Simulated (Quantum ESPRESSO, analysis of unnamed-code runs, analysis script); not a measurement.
# Calculated records

**Mg_Al in AlN (P6_3mc): levels and formation energies (Quantum ESPRESSO)**

The cell holds 72 atoms: 35 Al, 36 N and 1 Mg. Cell: a = 9.345 Å, b = 9.345 Å, c = 9.978 Å, α = 90.0°, β = 90.0°, γ = 120.0°. It derives from AlN (space group P6_3mc). Nearest the centre at fractional (0.444, 0.556, 0.500): Mg34 at 0.04 Å, N11 at 2.02 Å, N35 at 2.02 Å, N43 at 2.02 Å, N40 at 2.06 Å, N36 at 3.08 Å, Al41 at 3.08 Å, Al9 at 3.09 Å.

| Property | Result |
| --- | --- |
| method | Quantum ESPRESSO plane-wave DFT, PBEsol, GBRV 1.5 PBEsol potentials; relaxation of all atoms of a defect supercell (and 2 further levels or steps) |
| program | Quantum ESPRESSO 7.5 and analysis script |
| settings of one run | k points one point (1/4, 1/4, 1/4), cutoff 544.228 eV, 152 bands, valence Al: 3.0, N: 5.0, Mg: 10.0 e, potential kinds Al: us, N: us, Mg: us, pp set GBRV 1.5 PBEsol, ecut scale 0.9, cell from relaxed with Quantum ESPRESSO at this level in an earlier run |
| cost | 2 runs, 10 min in all on 4 MPI ranks of Arm Neoverse V1, shared host (the runs of this entry) |
| notes | The program’s warnings: the system is metallic, specify occupations. Keep in mind: one k-point off the zone centre stands for the whole zone; PBEsol makes the gap too small and tends to spread out bound carriers. |
| gap of the host | 4.08 eV |
| formation energy at charge minus 1, Fermi level at the valence top, the exchanged atoms from their elements | 3.75 eV |

With Quantum ESPRESSO, Mg_Al has (0/−1) at 0.23 eV from the valence top, in doubt (see the remarks), in a gap of 4.08 eV (charges −1 to 0 were run). The largest correction, 0.256 eV at charge −1, is 0.261 eV from the point charge and -0.005 eV from the shift.

[Hosts, paths, dates, database ids (printed as entryN), source tags and the programs' standing remarks are cut or masked in the printed files.]
